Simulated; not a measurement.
## N_F (0) in a 54-atom cell of LiF (Fm-3m)

Aim: the structure, spin and electronic states of N_F in LiF (Fm-3m) with charge 0. The model is a cell of 54 host atoms with 1 F taken out and 1 N put in.

Main program and level: unnamed code; plane-wave PAW DFT, PBEsol; relaxation and single points of a defect supercell.

**1. Set-up**

The cell holds 54 atoms: 27 Li, 26 F and 1 N. Its edges and angles: a = 8.499 Å, b = 8.499 Å, c = 8.499 Å, α = 60.0°, β = 60.0°, γ = 60.0°. It derives from LiF (space group Fm-3m). Nearest the centre at fractional (0.500, 0.500, 0.500): N28 at 0.00 Å, Li29 at 2.00 Å, Li35 at 2.00 Å, Li51 at 2.00 Å, Li47 at 2.00 Å, Li45 at 2.00 Å, Li33 at 2.00 Å, F12 at 2.83 Å.

The host's dielectric constants go in as inputs: 2.09 for the electrons alone, 9.46 with the ions, from a response run on this crystal (DFPT, PBEsol) at that run's own cell.

The cell's shortest repeat is 8.5 Å.

Spin is on, and the cell's moment is fixed at 2 μB.

**2. Geometry, PBEsol**

Each atom starts 0.05 Å or so off its site in a random direction: a symmetric start keeps its symmetry, and would miss off-centre moves and Jahn–Teller distortions. Forces are taken at one point at (¼, ¼, ¼). The moment is locked at 2 μB to get this spin state; other moments, where tried, are runs of their own.

q0_M2.relax/input.yaml reads:

```yaml
crystal:
  lattice:
    - [0.0, 6.00988155, 6.00988155]
    - [6.00988155, 0.0, 6.00988155]
    - [6.00988155, 6.00988155, 0.0]
  atoms:
    - { symbol: Li, position: [0.0, 0.0, 0.0] }
    - { symbol: F, position: [0.16666667, 0.16666667, 0.16666667] }
    - { symbol: Li, position: [0.0, 0.0, 0.33333333] }
    - { symbol: F, position: [0.16666667, 0.16666667, 0.5] }
    - { symbol: Li, position: [0.0, 0.0, 0.66666667] }
    - { symbol: F, position: [0.16666667, 0.16666667, 0.83333333] }
    - { symbol: Li, position: [0.0, 0.33333333, 0.0] }
    - { symbol: F, position: [0.16666667, 0.5, 0.16666667] }
    - { symbol: Li, position: [0.0, 0.33333333, 0.33333333] }
    - { symbol: F, position: [0.16666667, 0.5, 0.5] }
    - { symbol: Li, position: [0.0, 0.33333333, 0.66666667] }
    - { symbol: F, position: [0.16666667, 0.5, 0.83333333] }
    - { symbol: Li, position: [0.0, 0.66666667, 0.0] }
    - { symbol: F, position: [0.16666667, 0.83333333, 0.16666667] }
    - { symbol: Li, position: [0.0, 0.66666667, 0.33333333] }
    - { symbol: F, position: [0.16666667, 0.83333333, 0.5] }
    - { symbol: Li, position: [0.0, 0.66666667, 0.66666667] }
    - { symbol: F, position: [0.16666667, 0.83333333, 0.83333333] }
    - { symbol: Li, position: [0.33333333, 0.0, 0.0] }
    - { symbol: F, position: [0.5, 0.16666667, 0.16666667] }
    - { symbol: Li, position: [0.33333333, 0.0, 0.33333333] }
    - { symbol: F, position: [0.5, 0.16666667, 0.5] }
    - { symbol: Li, position: [0.33333333, 0.0, 0.66666667] }
    - { symbol: F, position: [0.5, 0.16666667, 0.83333333] }
    - { symbol: Li, position: [0.33333333, 0.33333333, 0.0] }
    - { symbol: F, position: [0.5, 0.5, 0.16666667] }
    - { symbol: Li, position: [0.33333333, 0.33333333, 0.33333333] }
    - { symbol: "N", position: [0.5, 0.5, 0.5] }
    - { symbol: Li, position: [0.33333333, 0.33333333, 0.66666667] }
    - { symbol: F, position: [0.5, 0.5, 0.83333333] }
    - { symbol: Li, position: [0.33333333, 0.66666667, 0.0] }
    - { symbol: F, position: [0.5, 0.83333333, 0.16666667] }
    - { symbol: Li, position: [0.33333333, 0.66666667, 0.33333333] }
    - { symbol: F, position: [0.5, 0.83333333, 0.5] }
    - { symbol: Li, position: [0.33333333, 0.66666667, 0.66666667] }
    - { symbol: F, position: [0.5, 0.83333333, 0.83333333] }
    - { symbol: Li, position: [0.66666667, 0.0, 0.0] }
    - { symbol: F, position: [0.83333333, 0.16666667, 0.16666667] }
    - { symbol: Li, position: [0.66666667, 0.0, 0.33333333] }
    - { symbol: F, position: [0.83333333, 0.16666667, 0.5] }
    - { symbol: Li, position: [0.66666667, 0.0, 0.66666667] }
    - { symbol: F, position: [0.83333333, 0.16666667, 0.83333333] }
    - { symbol: Li, position: [0.66666667, 0.33333333, 0.0] }
    - { symbol: F, position: [0.83333333, 0.5, 0.16666667] }
    - { symbol: Li, position: [0.66666667, 0.33333333, 0.33333333] }
    - { symbol: F, position: [0.83333333, 0.5, 0.5] }
    - { symbol: Li, position: [0.66666667, 0.33333333, 0.66666667] }
    - { symbol: F, position: [0.83333333, 0.5, 0.83333333] }
    - { symbol: Li, position: [0.66666667, 0.66666667, 0.0] }
    - { symbol: F, position: [0.83333333, 0.83333333, 0.16666667] }
    - { symbol: Li, position: [0.66666667, 0.66666667, 0.33333333] }
    - { symbol: F, position: [0.83333333, 0.83333333, 0.5] }
    - { symbol: Li, position: [0.66666667, 0.66666667, 0.66666667] }
    - { symbol: F, position: [0.83333333, 0.83333333, 0.83333333] }
  host:
    repeats: [3, 3, 3]
    atoms:
      - { symbol: Li, position: [0.0, 0.0, 0.0] }
      - { symbol: F, position: [0.5, 0.5, 0.5] }
basis:
  ecutwfc: 420
  xc_grid: 2
hamiltonian:
  xc: pbesol
  pseudopotentials: { kind: paw, paw: { folder: soft_1 }, xc_functional: pbe }
kpoints:
  mp_grid: { grid: [1, 1, 1], shift: [0.25, 0.25, 0.25] }
magnetization:
  spin_polarized: true
  initial_magnetization: 2
  spin_locking: { lock_magnetization: hard }
scf:
  occupations: { method: fixed }
  max_iter: 60
output:
  forces: true
  charged_corrections:
    epsilon: 2.09
    static_epsilon: 9.46
    defect_position: [0.5, 0.5, 0.5]
relax:
  f_tol: 0.02
  max_steps: 80
  random_displacement: { amplitude: 0.05, seed: 1664 }
checkpoint:
  write: "../q0_M2.relax.run"
  compress: false
  write_wavefunctions: true
  write_every: 100000
```

Launch:

```console
dft run input.yaml --threads 4 --pin off --max-ram 7536MiB --backend cpu --events-out ev --progress --plain --runs-dir out
```

Numbers of over 12 decimals in the logs are rounded to 6 here.

The program printed:

```text
[... repeated set-up lines and file paths are left out, and long positions are rounded to six places ...]
Engine: dft, aarch64-unknown-linux-gnu
Pseudopotentials: kind: paw
Pseudopotential: Li, paw, valence charge 3, recommended cutoff 420 eV (normal), soft_1/Li.paw
Pseudopotential: F, paw, valence charge 7, recommended cutoff 420 eV (normal), soft_1/F.paw
Pseudopotential: N, paw, valence charge 5, recommended cutoff 420 eV (normal), soft_1/N.paw
Functional definition: PBEsol
  exchange = pbesol_x
  correlation = pbesol_c
Crystal: 54 atoms, lattice volume = 434.138 Å³
Basis set: ecut = 420 eV, 8441 PW (Γ), exchange–correlation on 120×120×120 points (8 copies of the dense FFT grid, shifted against one another)
Bands: 189, of which v1, the nominal top of the filled ones, is band 134 counted from 1 (133 counted from 0)
Symmetry: 1 space group operations
k-points: 1
Non-local potential: Li, projectors of the file, l = 0: 3, l = 1: 2, l = 2: 1
Non-local potential: F, projectors of the file, l = 0: 2, l = 1: 2, l = 2: 1
Non-local potential: N, projectors of the file, l = 0: 2, l = 1: 2, l = 2: 1
PAW form: soft (Blöchl's): semilocal exchange-correlation on the pseudo side does not see the compensation charge
PAW frozen core: F, regenerated for the run's functional, and the local potential with it (the file was generated under x = pbe(κ = 0.804, μ = 0.219515), c = pbe(β = 0.066725))
PAW frozen core: N, regenerated for the run's functional, and the local potential with it (the file was generated under x = pbe(κ = 0.804, μ = 0.219515), c = pbe(β = 0.066725))
PAW one-centre angular grid: Li, 110 points (default); XC on 64 Gauss nodes
PAW one-centre angular grid: F, 110 points (default); XC on 64 Gauss nodes
PAW one-centre angular grid: N, 110 points (default); XC on 64 Gauss nodes
Initial density: superposition of atomic densities (chi_scale 0.1, normalization cell, long waves kept (reshape's long-wave potential 0.30 eV rms))
Starting moments: Σ|m| = 2 μB on 54 of 54 sites
Initial wavefunctions: pseudopotential atomic-orbital guess
Functional: x = pbesol(κ = 0.804, μ = 0.123457), c = pbesol(β = 0.046)
SCF iter   1: F=—  HF=-26752.815327 eV  |F-HF|=—  |Δ(HF+E_count)|=         —  Δρ=5.94e-2 (↑4.52e-2 ↓5.94e-2)  dr2=6.61e1  dr2_m=7.56e-1  M=2.000 μB ∫|m|=2.035 μB  β_m=0.30  ethr=3.10e-3  ⟨swp⟩=4.0  Hψ=1175  notcnv=0  defer=92
preconditioner: auto → Resta (q_TF=auto, 2.518 Å⁻¹)  ε∞=2.9  [insulator: Δε(μ)=0.106 eV  Ē_g=19.161 eV  n_scr=112 (ndim 8)  ℏωp=26.1 eV  f_vac=0.000  ε∞_Penn≈2.9]
spin=Collinear: Resta preconditioning applied to the charge; magnetization (m = ρ↑ − ρ↓) channel mixes plain (no charge-response kernel on spin).
SCF iter   2: F=—  HF=-26745.999847 eV  |F-HF|=—  |Δ(HF+E_count)|=    6.82e0  Δρ=3.93e-2 (↑2.35e-2 ↓3.93e-2)  dr2=6.25e0  dr2_m=1.61e0  M=2.000 μB ∫|m|=2.134 μB  β_m=0.30  ethr=3.10e-3  ⟨swp⟩=2.5  Hψ=621  notcnv=0  defer=101
SCF iter   3: F=—  HF=-26746.869078 eV  |F-HF|=—  |Δ(HF+E_count)|=   8.69e-1  Δρ=2.79e-2 (↑1.79e-2 ↓2.79e-2)  dr2=2.99e0  dr2_m=9.59e-1  M=2.000 μB ∫|m|=2.115 μB  β_m=0.35  ethr=2.33e-3  ⟨swp⟩=2.0  Hψ=401  notcnv=0  defer=106
SCF iter   4: F=—  HF=-26747.937384 eV  |F-HF|=—  |Δ(HF+E_count)|=    1.07e0  Δρ=1.31e-2 (↑1.03e-2 ↓1.31e-2)  dr2=8.97e-1  dr2_m=2.26e-1  M=2.000 μB ∫|m|=2.080 μB  β_m=0.54  ethr=1.12e-3  ⟨swp⟩=2.0  Hψ=480  notcnv=0  defer=106
SCF iter   5: F=—  HF=-26748.220865 eV  |F-HF|=—  |Δ(HF+E_count)|=   2.83e-1  Δρ=3.15e-3 (↑1.60e-3 ↓3.15e-3)  dr2=5.94e-2  dr2_m=6.27e-3  M=2.000 μB ∫|m|=2.072 μB  β_m=0.61  ethr=3.35e-4  ⟨swp⟩=2.5  Hψ=504  notcnv=0  defer=106
SCF iter   6: F=—  HF=-26748.221263 eV  |F-HF|=—  |Δ(HF+E_count)|=   3.97e-4  Δρ=1.34e-3 (↑5.12e-4 ↓1.34e-3)  dr2=1.02e-2  dr2_m=1.80e-3  M=2.000 μB ∫|m|=2.065 μB  β_m=0.81  ethr=2.22e-5  ⟨swp⟩=2.0  Hψ=509  notcnv=0  defer=106
SCF iter   7: F=—  HF=-26748.222827 eV  |F-HF|=—  |Δ(HF+E_count)|=   1.56e-3  Δρ=6.15e-4 (↑2.92e-4 ↓6.15e-4)  dr2=2.86e-3  dr2_m=2.96e-4  M=2.000 μB ∫|m|=2.061 μB  β_m=0.71  ethr=3.80e-6  ⟨swp⟩=2.0  Hψ=500  notcnv=0  defer=106
SCF iter   8: F=—  HF=-26748.222982 eV  |F-HF|=—  |Δ(HF+E_count)|=   1.55e-4  Δρ=3.34e-4 (↑6.36e-5 ↓3.34e-4)  dr2=8.39e-4  dr2_m=1.23e-4  M=2.000 μB ∫|m|=2.059 μB  β_m=0.84  ethr=1.07e-6  ⟨swp⟩=2.0  Hψ=450  notcnv=0  defer=106
SCF iter   9: F=—  HF=-26748.222852 eV  |F-HF|=—  |Δ(HF+E_count)|=   1.30e-4  Δρ=1.86e-4 (↑3.07e-5 ↓1.86e-4)  dr2=2.21e-4  dr2_m=3.55e-5  M=2.000 μB ∫|m|=2.059 μB  β_m=0.92  ethr=3.13e-7  ⟨swp⟩=2.0  Hψ=443  notcnv=0  defer=106
SCF iter  10: F=—  HF=-26748.222825 eV  |F-HF|=—  |Δ(HF+E_count)|=   2.68e-5  Δρ=9.75e-5 (↑4.19e-5 ↓9.75e-5)  dr2=2.95e-5  dr2_m=9.11e-6  M=2.000 μB ∫|m|=2.058 μB  β_m=0.96  ethr=8.25e-8  ⟨swp⟩=2.5  Hψ=500  notcnv=0  defer=106
SCF iter  11: F=—  HF=-26748.222834 eV  |F-HF|=—  |Δ(HF+E_count)|=   8.83e-6  Δρ=8.54e-5 (↑3.04e-5 ↓8.54e-5)  dr2=1.94e-5  dr2_m=7.38e-6  M=2.000 μB ∫|m|=2.058 μB  β_m=0.98  ethr=3.73e-9  ⟨swp⟩=3.5  Hψ=825  notcnv=0
SCF iter  12: F=—  HF=-26748.222855 eV  |F-HF|=—  |Δ(HF+E_count)|=   2.10e-5  Δρ=6.73e-5 (↑2.95e-5 ↓6.73e-5)  dr2=1.48e-5  dr2_m=4.33e-6  M=2.000 μB ∫|m|=2.058 μB  β_m=0.80  ethr=7.23e-9  ⟨swp⟩=2.5  Hψ=629  notcnv=0  defer=106
SCF iter  13: F=—  HF=-26748.222878 eV  |F-HF|=—  |Δ(HF+E_count)|=   2.33e-5  Δρ=4.08e-5 (↑2.69e-5 ↓4.08e-5)  dr2=8.81e-6  dr2_m=9.63e-7  M=2.000 μB ∫|m|=2.058 μB  β_m=0.78  ethr=3.73e-9  ⟨swp⟩=2.0  Hψ=1018  notcnv=0
SCF iter  14: F=-26748.222882 eV  HF=-26748.222882 eV  |F-HF|=9.09e-9  |Δ(HF+E_count)|=   3.95e-6  Δρ=1.58e-5 (↑6.80e-6 ↓1.58e-5)  dr2=8.06e-7  dr2_m=2.41e-7  M=2.000 μB ∫|m|=2.058 μB  ethr=3.29e-9  ⟨swp⟩=4.0  Hψ=1003  notcnv=0
SCF 1 converged in 14 iterations: F = -26748.222882 eV  dr2 = 8.06e-7
  greatest PAW one-centre occupation: 1.000 electrons in one spin orbital (limit 2), on the Li atom at site 32 (counted from 0), in its partial waves of l = 0
relax step   1: F+E_penalty+E_count = -26748.22288225 eV  Δ(F+E_penalty+E_count) = +0.000e0 eV  max|allowed force component| = 6.604e-1 eV/Å  Δτ_max = 0.0000 Å  (14 SCF iters, dr2 threshold 1.00e-5 eV, accepted)
[... the SCF cycles and remarks between the steps are left out from here to the last step ...]
relax step   2: F+E_penalty+E_count = -26748.48816024 eV  Δ(F+E_penalty+E_count) = -2.653e-1 eV  max|allowed force component| = 4.026e-1 eV/Å  Δτ_max = 0.0537 Å  (7 SCF iters, dr2 threshold 2.73e-5 eV, accepted)
relax step   3: F+E_penalty+E_count = -26748.65299361 eV  Δ(F+E_penalty+E_count) = -1.648e-1 eV  max|allowed force component| = 1.203e-1 eV/Å  Δτ_max = 0.0693 Å  (8 SCF iters, dr2 threshold 1.01e-5 eV, accepted)
relax step   4: F+E_penalty+E_count = -26748.68243629 eV  Δ(F+E_penalty+E_count) = -2.944e-2 eV  max|allowed force component| = 7.633e-2 eV/Å  Δτ_max = 0.0509 Å  (8 SCF iters, dr2 threshold 1.29e-6 eV, accepted)
relax step   5: F+E_penalty+E_count = -26748.49268263 eV  Δ(F+E_penalty+E_count) = +1.898e-1 eV  max|allowed force component| = 3.578e-1 eV/Å  Δτ_max = 0.1429 Å  (9 SCF iters, dr2 threshold 5.21e-7 eV, rejected (line search))
SCF iter   1: F=—  HF=-26748.613042 eV  |F-HF|=—  |Δ(HF+E_count)|=         —  Δρ=5.25e-3 (↑4.20e-3 ↓5.25e-3)  dr2=1.33e-1  dr2_m=2.59e-3  M=2.000 μB ∫|m|=2.065 μB  β_m=0.30  ethr=5.00e-4  ⟨swp⟩=5.0  Hψ=765  notcnv=0  defer=106
SCF iter   2: F=—  HF=-26748.650145 eV  |F-HF|=—  |Δ(HF+E_count)|=   3.71e-2  Δρ=3.73e-3 (↑2.97e-3 ↓3.73e-3)  dr2=6.86e-2  dr2_m=1.43e-3  M=2.000 μB ∫|m|=2.063 μB  β_m=0.65  ethr=4.96e-5  ⟨swp⟩=2.0  Hψ=398  notcnv=0  defer=106
SCF iter   3: F=—  HF=-26748.690839 eV  |F-HF|=—  |Δ(HF+E_count)|=   4.07e-2  Δρ=5.51e-4 (↑4.75e-4 ↓5.51e-4)  dr2=3.13e-3  dr2_m=5.74e-5  M=2.000 μB ∫|m|=2.059 μB  β_m=0.59  ethr=2.56e-5  ⟨swp⟩=2.0  Hψ=511  notcnv=0  defer=106
SCF iter   4: F=—  HF=-26748.690315 eV  |F-HF|=—  |Δ(HF+E_count)|=   5.23e-4  Δρ=2.09e-4 (↑1.50e-4 ↓2.09e-4)  dr2=2.44e-4  dr2_m=2.67e-5  M=2.000 μB ∫|m|=2.059 μB  β_m=0.80  ethr=1.17e-6  ⟨swp⟩=2.0  Hψ=487  notcnv=0  defer=106
SCF iter   5: F=—  HF=-26748.690433 eV  |F-HF|=—  |Δ(HF+E_count)|=   1.18e-4  Δρ=9.87e-5 (↑4.97e-5 ↓9.87e-5)  dr2=4.42e-5  dr2_m=9.97e-6  M=2.000 μB ∫|m|=2.059 μB  β_m=0.85  ethr=9.09e-8  ⟨swp⟩=2.0  Hψ=508  notcnv=0  defer=97
SCF iter   6: F=—  HF=-26748.690996 eV  |F-HF|=—  |Δ(HF+E_count)|=   5.63e-4  Δρ=5.97e-5 (↑2.16e-5 ↓5.97e-5)  dr2=1.07e-5  dr2_m=3.78e-6  M=2.000 μB ∫|m|=2.059 μB  β_m=0.92  ethr=1.65e-8  ⟨swp⟩=2.0  Hψ=572  notcnv=0  defer=97
SCF iter   7: F=—  HF=-26748.691001 eV  |F-HF|=—  |Δ(HF+E_count)|=   5.24e-6  Δρ=3.85e-5 (↑2.27e-5 ↓3.85e-5)  dr2=6.56e-6  dr2_m=1.16e-6  M=2.000 μB ∫|m|=2.059 μB  β_m=0.93  ethr=4.01e-9  ⟨swp⟩=2.5  Hψ=494  notcnv=0  defer=97
SCF iter   8: F=—  HF=-26748.691002 eV  |F-HF|=—  |Δ(HF+E_count)|=   1.01e-6  Δρ=1.91e-5 (↑1.31e-5 ↓1.91e-5)  dr2=2.02e-6  dr2_m=2.68e-7  M=2.000 μB ∫|m|=2.059 μB  β_m=0.87  ethr=2.45e-9  ⟨swp⟩=2.0  Hψ=494  notcnv=0  defer=97
iter 9 did not close the SCF: its close was put off for a magnetic moment that had not settled (scf_convergence_deferred on its scf_iter line)
SCF iter   9: F=-26748.691002 eV  HF=-26748.691002 eV  |F-HF|=6.00e-9  |Δ(HF+E_count)|=   9.18e-8  Δρ=4.59e-6 (↑2.36e-6 ↓4.59e-6)  dr2=9.88e-8  dr2_m=1.81e-8  M=2.000 μB ∫|m|=2.059 μB  β_m=0.94  ethr=3.73e-11  ⟨swp⟩=2.0  Hψ=1123  notcnv=0
SCF iter  10: F=-26748.691002 eV  HF=-26748.691003 eV  |F-HF|=2.55e-8  |Δ(HF+E_count)|=   6.27e-8  Δρ=1.92e-6 (↑1.89e-6 ↓1.92e-6)  dr2=3.24e-8  dr2_m=3.50e-10  M=2.000 μB ∫|m|=2.059 μB  ethr=3.68e-11  ⟨swp⟩=1.0  Hψ=975  notcnv=0
SCF 6 converged in 10 iterations: F = -26748.691002 eV  dr2 = 3.24e-8
relax step   6: F+E_penalty+E_count = -26748.69100248 eV  Δ(F+E_penalty+E_count) = -8.566e-3 eV  max|allowed force component| = 9.633e-3 eV/Å  Δτ_max = 0.0270 Å  (10 SCF iters, accepted)
NSCF: frozen V_eff on 1 k-points
the band table was solved once a step of the walk had ended and its energy, with any forces and stress, was formed, with the checks that follow a solve (1799 applications of the Hamiltonian). They found nothing against the state; [...]
SCF converged after 10 iterations
Stability checked in part: among states of this total moment the steps that led to this state did not find it unstable. No probe was made; neither looks for a lower state of another moment (fixed_total_moment; see scf.lower_state_search)
Magnetization: 2.0000 μB (135.0000 up, 133.0000 down)
Absolute magnetization: 2.0573 μB (∫|ρ↑−ρ↓|, with the PAW one-centre terms)
Spin contamination: 0.0047 ħ² per cell (⟨S²⟩ above its minimum at these occupations)
Per-site moments (μB) at R_I (Å): [(7.377019357775428e-6, 0.823072), (-9.463015353181846e-5, 0.822362), (3.8297870875603466e-5, 0.821641), [... 51 left out ...]
Free energy (F): -26748.691002 eV
Harris-Foulkes:  -26748.691003 eV  (|F-HF|=2.55e-8)
Internal energy: -26748.691002 eV  (E = F + TS)
E sigma→0 (E₀):  -26748.691002 eV
Fermi energy:    4.303085 (↑ 3.353619, ↓ 4.303085) eV
--- Per-component energies (eV) ---
  E_band       = -3104.409166
  E_kinetic    = 5751.057614
  E_local      = -17167.334003  (includes V_loc(G=0)·N_el)
  E_nonlocal   = 1790.793930
  E_hartree    = 5925.439674
  E_xc         = -2298.920659
  E_vxc        = -2968.766784  (∫ρ·V_xc dr)
  E_paw        = -5889.695015  (= ΣΔE_a)
  E_vpaw       = -2361.051094  (= ΣTr[D̂ρ^β])
  E_aug_tail   = 0.026575  (compensation charges beyond the density's cutoff)
  E_ewald      = -14861.190726
  E_core_change = 1.131608  (= ΣΔE_core)
  E_smearing   = -0.000000  (= −TS)
  E_closure    = 0.000000  (closes the sum)
  Σ components = -26748.691002   (vs F -26748.691002, Δ=0.00e0)
--- Forces (eV/Å), atoms counted from 1 ---
  atom   1  Li    -0.00012482     0.00158719    -0.00015990
  atom   2  F     -0.00054485     0.00192493     0.00210246
  [... 7 atoms left out ...]
  atom  10  F     -0.00358876    -0.00388616     0.00116560
  [... 13 atoms left out ...]
  atom  24  F      0.00000769     0.00276807    -0.00103534
  [... 3 atoms left out ...]
  atom  28  N      0.00184106    -0.00360890    -0.00250103
  atom  29  Li    -0.00578677    -0.00406255     0.00752606
  [... 2 atoms left out ...]
  atom  32  F     -0.00267089    -0.00387945     0.00109285
  atom  33  Li     0.00481354     0.00159213    -0.00577029
  [... 1 atom left out ...]
  atom  35  Li    -0.00149799    -0.00078310     0.00963347
  [... 9 atoms left out ...]
  atom  45  Li     0.00111206     0.00412806    -0.00405458
  [... 1 atom left out ...]
  atom  47  Li    -0.00390843     0.00157496     0.00407914
  [... 3 atoms left out ...]
  atom  51  Li     0.00518539     0.00263068    -0.00499570
  [... 3 atoms left out ...]
  max |Σ_I F_I| component: 1.81e-6 eV/Å
--- Band table (eV) ---
  k-point 0 ↑: bands = ["-39.1706", "-39.1498", "-39.1426", "-39.1405", [... 181 left out ...] "18.3270", "18.4342", "18.5613", "18.5850"]
  k-point 0 ↓: bands = ["-39.1705", "-39.1498", "-39.1427", "-39.1406", [... 181 left out ...] "18.4189", "18.4565", "18.9431", "18.9487"]
--- Relaxed structure (6 steps of the walk, 5 accepted, 0 SCFs on fresh bases) ---
  F+E_penalty+E_count = -26748.69100248 eV   max|allowed force component| = 9.633e-3 eV/Å
  atoms:
    - { symbol: Li, position: [-0.000710, 0.000639, -0.000120] }
    - { symbol: F, position: [0.165418, 0.166705, 0.166126] }
    [... 7 atoms left out ...]
    - { symbol: F, position: [0.160987, 0.499580, 0.499163] }
    [... 13 atoms left out ...]
    - { symbol: F, position: [0.499225, 0.168750, 0.831816] }
    [... 3 atoms left out ...]
    - { symbol: N, position: [0.499517, 0.500458, 0.499854] }
    - { symbol: Li, position: [0.326919, 0.328092, 0.663950] }
    [... 2 atoms left out ...]
    - { symbol: F, position: [0.499456, 0.832338, 0.168092] }
    - { symbol: Li, position: [0.327804, 0.663808, 0.327311] }
    [... 1 atom left out ...]
    - { symbol: Li, position: [0.335836, 0.672221, 0.672443] }
    [... 9 atoms left out ...]
    - { symbol: Li, position: [0.662589, 0.328738, 0.327447] }
    [... 1 atom left out ...]
    - { symbol: Li, position: [0.671012, 0.337393, 0.672356] }
    [... 3 atoms left out ...]
    - { symbol: Li, position: [0.671831, 0.672897, 0.336026] }
    [... 3 atoms left out ...]
```

The job ended after 59 s (4 threads of Arm Neoverse V1, shared host; peak memory 1.2 GiB; 3.8 min of CPU time).

Relaxation path:

```
step  energy less that of the first step (eV)  largest force component (eV/Å)
   1                                   0.0000                          0.6604
   2                                  -0.2653                          0.4026
   3                                  -0.4301                          0.1203
   4                                  -0.4596                          0.0763
   5                                  -0.2698                          0.3578
   6                                  -0.4681                          0.0096
```

Relaxation step 5 was tried and not accepted.

The atoms that moved most (Å, from the sites as typed, ahead of the random displacement, the mean shift of all atoms taken out):

```
atom      dx      dy      dz  length
Li45  -0.066  -0.056  -0.052   0.100
Li51   0.051   0.051   0.069   0.100
Li29  -0.051  -0.051  -0.070   0.100
Li33  -0.056  -0.065  -0.050   0.099
Li47   0.056   0.065   0.051   0.099
Li35   0.065   0.054   0.049   0.098
 F26  -0.038  -0.038  -0.010   0.055
 F30   0.038   0.038   0.010   0.054
```

The largest force component ends at 0.0096 eV/Å, within the tolerance of 0.02 eV/Å. The energy fell by 0.47 eV, counted from the randomly displaced start.

Neighbours of N28 at the end:

```
atom  distance (Å)
Li47         2.069
Li45         2.070
Li33         2.070
Li35         2.071
Li51         2.073
Li29         2.074
 F40         2.819
 F44         2.820
 F32         2.820
 F24         2.820
 F12         2.821
 F16         2.821
```

(Continued in part 2 of 2.)

[Logs are printed without paths, hosts, clocks, repeated set-up lines and the standing remarks that a program may print on its own settings, such as how far it seeks lower states.]

[Hosts, paths, dates, database ids (printed as entryN), source tags and the programs' standing remarks are cut or masked in the printed files.]

[A defect's name tells the site on which it was built; relaxed atoms can leave that site.]

[For some hosts the program warned that the k-mesh of the response run may be too coarse for force constants and the static dielectric constant; such warnings are not shown here.]
